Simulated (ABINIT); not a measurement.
# Beyond one shot: Diamond (Fd-3m, 2 atoms a cell), part 3 of 3

How far does self-consistency move the gap of Diamond (Fd-3m, 2 atoms a cell)?

ABINIT 10.8.3; LDA and many-body steps on it, plane waves. Known limits of the many-body steps: not at the basis limit; coarse k mesh.

So far. Step 10 (evGW, cycle 1): Against G0W0 in ABINIT (6×6×6 mesh, 33 bands, screening to 130.6 eV, Godby-Needs plasmon pole), the gap moves by +0.397 eV. Step 13 (evGW, cycle 2): Against the cycle before, the gap moves by +0.022 eV.

## Step 14: Screening, 6×6×6 mesh, 33 bands, screening to 130.6 eV

This step: RPA screening on LDA, plane waves, norm-conserving pseudopotentials.

The input, run.abi:

```
acell 3*1.0 Angstrom
rprim 
  -0.000000000000 1.783370000000 1.783370000000
  1.783370000000 0.000000000000 1.783370000000
  1.783370000000 1.783370000000 0.000000000000
ntypat 1
znucl 6
natom 2
typat 1 1
xred 
  -0.000000000000 0.000000000000 -0.000000000000
  0.250000000000 0.250000000000 0.250000000000
pp_dirpath "pseudos"
pseudos "C.upf"
ecut 37
ngkpt 6 6 6
nshiftk 1
shiftk 0 0 0
kptopt 1
chksymbreak 0
istwfk *1
occopt 1
irdwfk 1
optdriver 3
nband 33
ecuteps 4.8
inclvkb 2
awtr 1
symchi 1
gwcalctyp 10
mbpt_sciss 2.483 eV
nqptdm 1
qptdm 
  0 0 0
indata_prefix "in"
outdata_prefix "out"
tmpdata_prefix "tmp"
```

Run with:

```bash
> OMP_NUM_THREADS=1 mpirun -n 4 abinit run.abi > log
```

What it wrote:

```text
.Version 10.8.3 of ABINIT. v10.8.2 released Aug 2026.

 Symmetries : space group Fd -3 m (#227); Bravais cF (face-center cubic)
[... echo of the input left out ...]
== DATASET  1 ==================================================================
-   mpi_nproc: 4, omp_nthreads: 1 (-1 if OMP is not activated)

--- !DatasetInfo
iteration_state: {dtset: 1, }
dimensions: {natom: 2, nkpt: 16, mband: 33, nsppol: 1, nspinor: 1, nspden: 1, mpw: 869, }
cutoff_energies: {ecut:  37.0, pawecutdg:  -1.0, }
[...]
[... chi0 elements left out ...]
 For q-point:  0.000010 0.000020 0.000030
  dielectric constant =   4.9733
  dielectric constant without local fields =   5.2428

  Average fulfillment of the sum rule on Im[epsilon] for q-point    1 :     75.93  [%]
[... wings left out ...]
== END DATASET(S) ==============================================================
================================================================================

 -outvars: echo values of variables after computation  --------
           etotal      0.0000000000E+00
            nband          33
             nkpt          16
          spgroup         227
 [... the other variables as echoed above ...]

 Calculation completed.
```

Elapsed: 1.5 s, on 4 MPI ranks of Intel Xeon Platinum 8488C (Sapphire Rapids), shared host; peak memory 0.1 GiB; 5.3 s of CPU time.

Numbers from this step:

* ε∞ with local fields, on this mesh, along the program's q direction: 4.973
* the same without local fields: 5.243
* plasma frequency: 31.18 eV
* plane waves in the screening matrix: 51

This screening uses the functional's bands under a rigid shift, the mean opening of the cycle before.

## Step 15: Screening, 6×6×6 mesh, 33 bands, screening to 130.6 eV

This step: RPA screening on LDA from quasiparticle energies, plane waves, norm-conserving pseudopotentials.

run.abi: that of step 14 with these lines changed.

```diff
@@ -29,7 +29,21 @@
 symchi 1
+irdqps 1
 gwcalctyp 10
-mbpt_sciss 2.483 eV
-nqptdm 1
+nqptdm 15
 qptdm 
-  0 0 0
+  0.1666666667 0.0000000000 0.0000000000
+  0.3333333333 0.0000000000 0.0000000000
+  0.5000000000 0.0000000000 0.0000000000
+  0.1666666667 0.1666666667 0.0000000000
+  0.3333333333 0.1666666667 0.0000000000
+  0.5000000000 0.1666666667 0.0000000000
+  -0.3333333333 0.1666666667 0.0000000000
+  -0.1666666667 0.1666666667 0.0000000000
+  0.3333333333 0.3333333333 0.0000000000
+  0.5000000000 0.3333333333 0.0000000000
+  -0.3333333333 0.3333333333 0.0000000000
+  0.5000000000 0.5000000000 0.0000000000
+  0.5000000000 0.3333333333 0.1666666667
+  -0.3333333333 0.3333333333 0.1666666667
+  -0.3333333333 0.5000000000 0.1666666667
 indata_prefix "in"
```

The input, mrgscr.stdin:

```
2
merged
q0_SCR
out_SCR
1
```

Run with:

```bash
> OMP_NUM_THREADS=1 mpirun -n 4 abinit run.abi > log; mrgscr < mrgscr.stdin
```

What it wrote:

```text
.Version 10.8.3 of ABINIT. v10.8.2 released Aug 2026.

 Symmetries : space group Fd -3 m (#227); Bravais cF (face-center cubic)
[... echo of the input left out ...]
== DATASET  1 ==================================================================
-   mpi_nproc: 4, omp_nthreads: 1 (-1 if OMP is not activated)

--- !DatasetInfo
iteration_state: {dtset: 1, }
dimensions: {natom: 2, nkpt: 16, mband: 33, nsppol: 1, nspinor: 1, nspden: 1, mpw: 869, }
cutoff_energies: {ecut:  37.0, pawecutdg:  -1.0, }
[...]
q-point number  1        q = ( 0.166667, 0.000000, 0.000000) [r.l.u.]
--------------------------------------------------------------------------------
[... chi0 elements left out ...]
  Average fulfillment of the sum rule on Im[epsilon] for q-point    2 :    104.69  [%]

--------------------------------------------------------------------------------
  q-point number  2        q = ( 0.333333, 0.000000, 0.000000) [r.l.u.]
--------------------------------------------------------------------------------
[... chi0 elements left out ...]
  Average fulfillment of the sum rule on Im[epsilon] for q-point    3 :     94.09  [%]

 [... 13 further q-points ...]
```

Elapsed: 4 s, on 4 MPI ranks; peak memory 0.39 GiB; 15 s of CPU time.

Numbers from this step:

```
plasma frequency                    : 31.18 eV
plane waves in the screening matrix : 51
```

This screening reads the quasiparticle levels of the cycle before.

## Step 16: evGW, cycle 3

This step: evGW on LDA, plane waves, norm-conserving pseudopotentials.

run.abi: that of step 15 with these lines changed.

```diff
@@ -23,12 +23,10 @@
 irdwfk 1
-optdriver 3
+optdriver 4
 nband 33
-ecuteps 4.8
-inclvkb 2
-awtr 1
-symchi 1
-irdqps 1
 gwcalctyp 10
-nqptdm 15
-qptdm 
+ecutsigx 37
+symsigma 1
+nkptgw 16
+kptgw 
+  0.0000000000 0.0000000000 0.0000000000
   0.1666666667 0.0000000000 0.0000000000
@@ -48,2 +46,23 @@
   -0.3333333333 0.5000000000 0.1666666667
+bdgw 
+  1 8
+  1 8
+  1 8
+  1 8
+  1 8
+  1 8
+  1 8
+  1 8
+  1 8
+  1 8
+  1 8
+  1 8
+  1 8
+  1 8
+  1 8
+  1 8
+ecuteps 4.8
+irdscr 1
+ppmodel 1
+irdqps 1
 indata_prefix "in"
```

Run with:

```bash
> OMP_NUM_THREADS=1 mpirun -n 4 abinit run.abi > log
```

What it wrote:

```text
.Version 10.8.3 of ABINIT. v10.8.2 released Aug 2026.

 Symmetries : space group Fd -3 m (#227); Bravais cF (face-center cubic)
[... echo of the input left out ...]
== DATASET  1 ==================================================================
-   mpi_nproc: 4, omp_nthreads: 1 (-1 if OMP is not activated)

--- !DatasetInfo
iteration_state: {dtset: 1, }
dimensions: {natom: 2, nkpt: 16, mband: 33, nsppol: 1, nspinor: 1, nspden: 1, mpw: 869, }
cutoff_energies: {ecut:  37.0, pawecutdg:  -1.0, }
[...]
.  kptgw no:  3; Maximum DeltaE = (   0.008   0.016) for band index:  2
[...]
.  kptgw no: 15; Maximum DeltaE = (  -0.016   0.000) for band index:  2
.  kptgw no: 16; Maximum DeltaE = (   0.000   0.004) for band index:  1

== END DATASET(S) ==============================================================
================================================================================

 -outvars: echo values of variables after computation  --------
           etotal      0.0000000000E+00
            nband          33
             nkpt          16
          spgroup         227
 [... the other variables as echoed above ...]

 Calculation completed.
```

Wall time 19 s (4 MPI ranks); peak memory 0.68 GiB.

Numbers from this step:

```yaml
quasiparticle_gap_on_the_mesh: 5.940 eV
gap_of_the_density_functional_on_the_mesh: 4.162 eV
k_of_the_valence_top: 0, 0, 0
k_of_the_conduction_bottom: 0.3333, 0.3333, 0
least_direct_quasiparticle_gap_on_the_computed_points: 7.754 eV
```

Against the cycle before, the gap moves by +0.002 eV.

## Step 17: The runs together

Times are wall times on 4 MPI ranks of Intel Xeon Platinum 8488C (Sapphire Rapids), shared host, good to a factor of about two. A run's time includes the screening step that it read.

```tsv
run	mesh	bands	screening cutoff (eV)	DFT gap (eV)	gap on the mesh (eV)	direct (eV)	ε∞ used	time
G0W0	6×6×6	33	130.6	4.162	5.519	7.289	5.85	6.2 s
evGW0, cycle 1	6×6×6	33	130.6	4.162	5.780	7.635	5.85	23 s
evGW0, cycle 2	6×6×6	33	130.6	4.162	5.673	7.468	5.85	23 s
evGW0, cycle 3	6×6×6	33	130.6	4.162	5.679	7.481	5.85	23 s
evGW, cycle 1	6×6×6	33	130.6	4.162	5.916	7.729	5.08	24 s
evGW, cycle 2	6×6×6	33	130.6	4.162	5.938	7.752	4.98	25 s
evGW, cycle 3	6×6×6	33	130.6	4.162	5.940	7.754	4.97	25 s
```

## Step 18: What came out

```json
{"G0W0": "5.519 eV", "evGW0, cycle 1": "5.780 eV", "evGW0, cycle 2": "5.673 eV", "evGW0, cycle 3": "5.679 eV", "evGW, cycle 1": "5.916 eV", "evGW, cycle 2": "5.938 eV", "evGW, cycle 3": "5.940 eV", "known limits": "not at the basis limit; coarse k mesh"}
```

**Reading.** Only the bands that the input lists are updated; the others, empty or deep, keep the functional's energies or take a rigid shift. The evGW loop starts from the last levels of evGW0, so its cycles and time come on top of those. evGW0 ends at 5.68 eV, +0.16 eV from G0W0, after 3 cycles that took 57 s beside the first screening; the last moved the gap by 0.006 eV. evGW ends at 5.94 eV, +0.42 eV from G0W0, after 3 cycles that took 73 s beside the first screening; the last moved the gap by 0.002 eV. The first cycle of evGW0 takes the full correction, without the factor Z, so it overshoots the one-shot value. Against experiment, by evGW, cycle 3: the gap of 5.94 eV lies +0.47 eV from the measured 5.47 eV (kind not stated, quoted 2024); the gap of 5.94 eV lies +0.44 eV from the measured 5.5 eV (kind not stated, quoted 2019). These are gaps on the mesh, at modest bands and cutoff. The calculation has static nuclei and no excitons; a measured gap holds zero-point and thermal motion, which mostly lowers it. Bands and cutoff are finite, so the gap is not at the basis limit. The miss can reach some tenths of an eV and take either sign; the mesh is an error of its own. The 6×6×6 mesh is coarse for this cell, which bears on the long-range parts of exchange and screening. In the updated screening the q = 0 part is built from Kohn-Sham bands under a rigid shift, the other q from the quasiparticle levels.

[Paths, hosts, dates, memory and timing lines, banners, echoed tables and standing remarks are left out of the program output.]

[Logs are printed without paths, hosts, clocks, repeated set-up lines and the standing remarks that a program may print on its own settings, such as how far it seeks lower states.]

[Runs of the session that timed out or met a known fault of the program may be left out.]

[Hosts, paths, dates, database ids (printed as entryN), source tags and the programs' standing remarks are cut or masked in the printed files.]

[G0W0 gaps are taken among the corrected bands and points alone; a level outside them can change the order at an edge.]

[Where the unnamed code stands beside ABINIT at settings called matched, ABINIT's density can come from a denser mesh and the files from another edition; pairs whose starting gaps differed by over 0.03 eV were left out, so agreement reads better than it is.]
